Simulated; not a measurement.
## BP (F-43m): optical mode 1 T2, singlet against strain, fitted and tested on a withheld row

System: BP (F-43m), 1 B and 1 P in the cell. From the study “BP (F-43m): modes against uniaxial strain along [001]”.

Method: DFT PBE, scalar-relativistic, plane waves, PAW; PAW set soft_1. Settings shared by all rows: cutoff 420 eV. These are harmonic frequencies at zero temperature: anharmonic shifts, linewidths and thermal expansion are left out. Only the zone centre was solved, so an instability at another wavevector cannot show here.

Without the LO-TO term; optical modes are counted from below at rest and tracked from member to member by their patterns, and modes that stay within 0.3 cm⁻¹ of each other stand once; labels, where given, are those at rest; the edges not held and the atoms are relaxed in each cell.

Results; the value marked ? is withheld:

| strain (%) | optical mode 1 T2, singlet (cm⁻¹) |
| --- | --- |
| -4 | 818.94 |
| -3 | 814.95 |
| -2 | 810.39 |
| -1 | 805.26 |
| 0 | 799.59 |
| 1 | 793.31 |
| 2 | ? |
| 3 | 779.18 |
| 4 | 771.31 |

Q: What optical mode 1 T2, singlet should the row at strain = 2 % hold? Fit a suitable law to the other rows.

**Law.** A mode that keeps its pattern shifts smoothly with strain, linearly at first; a cubic holds the slope and its change. In symbols, ω = c0 + c1 x + c2 x² + c3 x³, x in %, with optical mode 1 T2, singlet in cm⁻¹.

**Fit.** Least squares on 8 rows gives c0 = 799.57, c1 = -5.9724, c2 = -0.27801 and c3 = 0.0011714.

| strain (%) | computed | fit | computed − fit |
| --- | --- | --- | --- |
| -4 | 818.94 | 818.936 | 0.004 |
| -3 | 814.95 | 814.953 | -0.003 |
| -2 | 810.39 | 810.393 | -0.003 |
| -1 | 805.26 | 805.263 | -0.003 |
| 0 | 799.59 | 799.570 | 0.020 |
| 1 | 793.31 | 793.321 | -0.011 |
| 3 | 779.18 | 779.182 | -0.002 |
| 4 | 771.31 | 771.307 | 0.003 |

At zero strain the mode shifts by -5.97 cm⁻¹, or -0.747 %, for each percent of strain.

**Prediction.** At strain = 2 % the law predicts 786.523 cm⁻¹. The computed value is 786.52 cm⁻¹, within one unit of its last digit of the prediction. The row lies between fitted rows, so this is an interpolation. The miss is of the size of the rounding of the printed values.

Measured cost of this study's runs, whether or not they are used above (PBE, BP, 2 atoms, cutoff 420 eV), all on 4 threads of Arm Neoverse V2, shared host:

| run | k-mesh | runs | wall time |
| --- | --- | --- | --- |
| cell relaxation | 10×10×10 | 1 | 1.4 s |
| cell relaxation | 12×12×12 | 9 | 1.1 to 3.7 s each |
| DFPT phonons | 12×12×12 | 9 | 9 to 28 s each |

[Hosts, paths, dates, database ids (printed as entryN), source tags and the programs' standing remarks are cut or masked in the printed files.]
